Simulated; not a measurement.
# GaP: what the settings do to the optical spectrum, part 2 of 2

How far do the settings move the optical read-outs of GaP?

DFT, PBE, plane-wave PAW, default files, scalar-relativistic, independent-particle optical response without local fields.

So far. Step 5 (Spin-orbit coupling): ε∞ stays at 10.9, the least direct gap goes from 1.83 to 1.80 eV, the onset stays at 1.91 eV and the main peak stays at 4.48 eV, at 2.7 times the base run's time. Step 6 (Line shape, Methfessel-Paxton): ε∞ stays at 10.9, the least direct gap stays at 1.83 eV, the onset goes from 1.91 to 1.90 eV and the main peak goes from 4.48 to 4.49 eV, at about the same cost.

## 7. Sum at the mesh points, shifted, 10×10×10

How good is the plain sum over mesh points?

Contents of input.yaml:

```yaml
crystal:
  lattice:
    - [0.0, 2.72525, 2.72525]
    - [2.72525, 0.0, 2.72525]
    - [2.72525, 2.72525, 0.0]
  atoms:
    - { symbol: Ga, position: [0.0, 0.0, 0.0] }
    - { symbol: P, position: [0.75, 0.75, 0.75] }
kpoints:
  mp_grid: { grid: [7, 7, 7] }
scf:
  occupations: { method: fixed }
hamiltonian:
  xc: pbe
  pseudopotentials: { kind: paw }
output:
  optics:
    e_range: [0, 40]
    de: 0.05
    sigma: 0.1
    nscf_kmesh: { grid: [10, 10, 10], shift: [0.5, 0.5, 0.5] }
    kdotp_interpolation: "off"
    bands: auto
```

On the command line:

```bash
dft run input.yaml --threads 2 --pin off --max-ram 5120MiB --backend cpu --events-out ev --progress --plain --runs-dir out
```

Elapsed: 8.6 s, on 2 threads of Intel Xeon Platinum 8488C (Sapphire Rapids), shared host; peak memory 0.48 GiB.

This step gave:

```
electronic dielectric constant ε∞, mean over x, y and z (by symmetry where fewer were run) : 10.90
centre of weight of the strongest loss peak in the window                                  : 15.92 eV
least direct gap on the mesh                                                               : 2.125 eV
spectra valid up to                                                                        : 43.60 eV
electrons in the f-sum                                                                     : 9.852
```

The sum runs over mesh points 0.20 Å⁻¹ apart with no interpolation, so peaks are partly noise of the mesh and static values carry its error.

The Im ε has structure finer than the step of the table below, so its rows give means over 1 eV, whole bins alone (the curve runs from 0 to 40 eV). Peaks (eV: height): base run 4.5: 41.8; sum at the mesh points, shifted, 10×10×10 3.2: 16.0, 4.7: 40.8, 5.5: 18.7.

The runs together. Table of Im ε by photon energy; means over each step:

```
photon energy (eV)  base run  sum at the mesh points, shifted, 10×10×10
                 1         0                                          0
                 2     0.648                                      0.513
                 3      9.91                                       10.5
                 4      19.8                                       18.8
                 5      17.8                                       18.6
                 6      10.1                                       9.88
                 7      4.71                                       4.66
                 8      2.70                                       2.79
                 9      2.17                                       2.22
                10      1.42                                       1.46
                11     0.905                                      0.900
                12     0.611                                      0.576
                13     0.437                                      0.444
                14     0.323                                      0.331
                15     0.225                                      0.232
                16     0.191                                      0.194
                17     0.232                                      0.224
                18     0.192                                      0.192
                19     0.226                                      0.230
                20     0.199                                      0.195
                21     0.148                                      0.150
                22     0.121                                      0.125
                23     0.113                                      0.112
                24     0.107                                      0.103
                25     0.108                                      0.108
                26     0.106                                      0.105
                27     0.110                                      0.110
                28     0.119                                      0.120
                29     0.101                                      0.101
                30    0.0853                                     0.0854
                31    0.0871                                     0.0879
                32    0.0926                                     0.0935
                33    0.0846                                     0.0835
                34    0.0664                                     0.0643
                35    0.0766                                     0.0774
                36    0.0673                                     0.0677
                37    0.0729                                     0.0714
                38    0.0816                                     0.0810
                39    0.0731                                     0.0732
```

ε∞ stays at 10.9, the least direct gap goes from 1.83 to 2.12 eV and the centre of weight of the strongest loss peak goes from 16.0 to 15.9 eV, in 52 % of the base run's time.

## 8. The ladder

Missteps, static runs and runs along another axis are left out of this table.

Times are for 2 threads of Intel Xeon Platinum 8488C (Sapphire Rapids), shared host. Results by setting:

```
no.                                                          run  least direct gap on the mesh (eV)  electronic dielectric constant ε∞, mean over x, y and z (by symmetry where fewer were run)   time  memory (GiB)
  1                                                     spectrum                              1.828                                                                                       10.89   17 s           0.7
  2                                               cutoff, 300 eV                              1.837                                                                                       10.85   14 s          0.67
  3                                          spin-orbit coupling                              1.801                                                                                       10.89   44 s           1.0
  4                                line shape, Methfessel-Paxton                              1.828                                                                                       10.89   14 s          0.71
  5  sum at the mesh points, shifted, 10×10×10 (k not converged)                              2.125                                                                                       10.90  8.6 s          0.48
```

## 9. Results

```json
{
 "electronic dielectric constant ε∞, mean over x, y and z (by symmetry where fewer were run) (independent particles)": "10.9",
 "absorption onset, first axis (α over 10⁴ cm⁻¹, or the direct gap if that lies higher)": "1.91 eV",
 "main peak of Im epsilon, first axis": "4.48 eV",
 "centre of weight of the strongest loss peak in the window, first axis": "16.0 eV",
 "photocurrent from vertical transitions in a film 500 nm thick on a perfect mirror (two passes), AM1.5G, no front reflection, all carriers collected": "16.7 mA/cm²"
}
```

In words: ε∞ changes by under 1 % in “cutoff, 300 eV”, “line shape, Methfessel-Paxton”, “sum at the mesh points, shifted, 10×10×10” and “spin-orbit coupling”. The absorption coefficient passes 10⁴ cm⁻¹ at 1.91 eV, inside the visible range. Across the runs of step 8 the least direct gap on the mesh runs from 1.80 eV (spin-orbit coupling) to 2.12 eV (sum at the mesh points, shifted, 10×10×10 (k not converged)), while the wall time spans a factor of 5.2. Excitons and phonon-assisted transitions are missing, and so are local fields; PBE gaps are as a rule too small, which pulls the onset down and ε∞ up. In the base run ε includes the program's bounded estimate of what the bands above those summed add.

[Logs are printed without paths, hosts, clocks, repeated set-up lines and the standing remarks that a program may print on its own settings, such as how far it seeks lower states.]

[Hosts, paths, dates, database ids (printed as entryN), source tags and the programs' standing remarks are cut or masked in the printed files.]
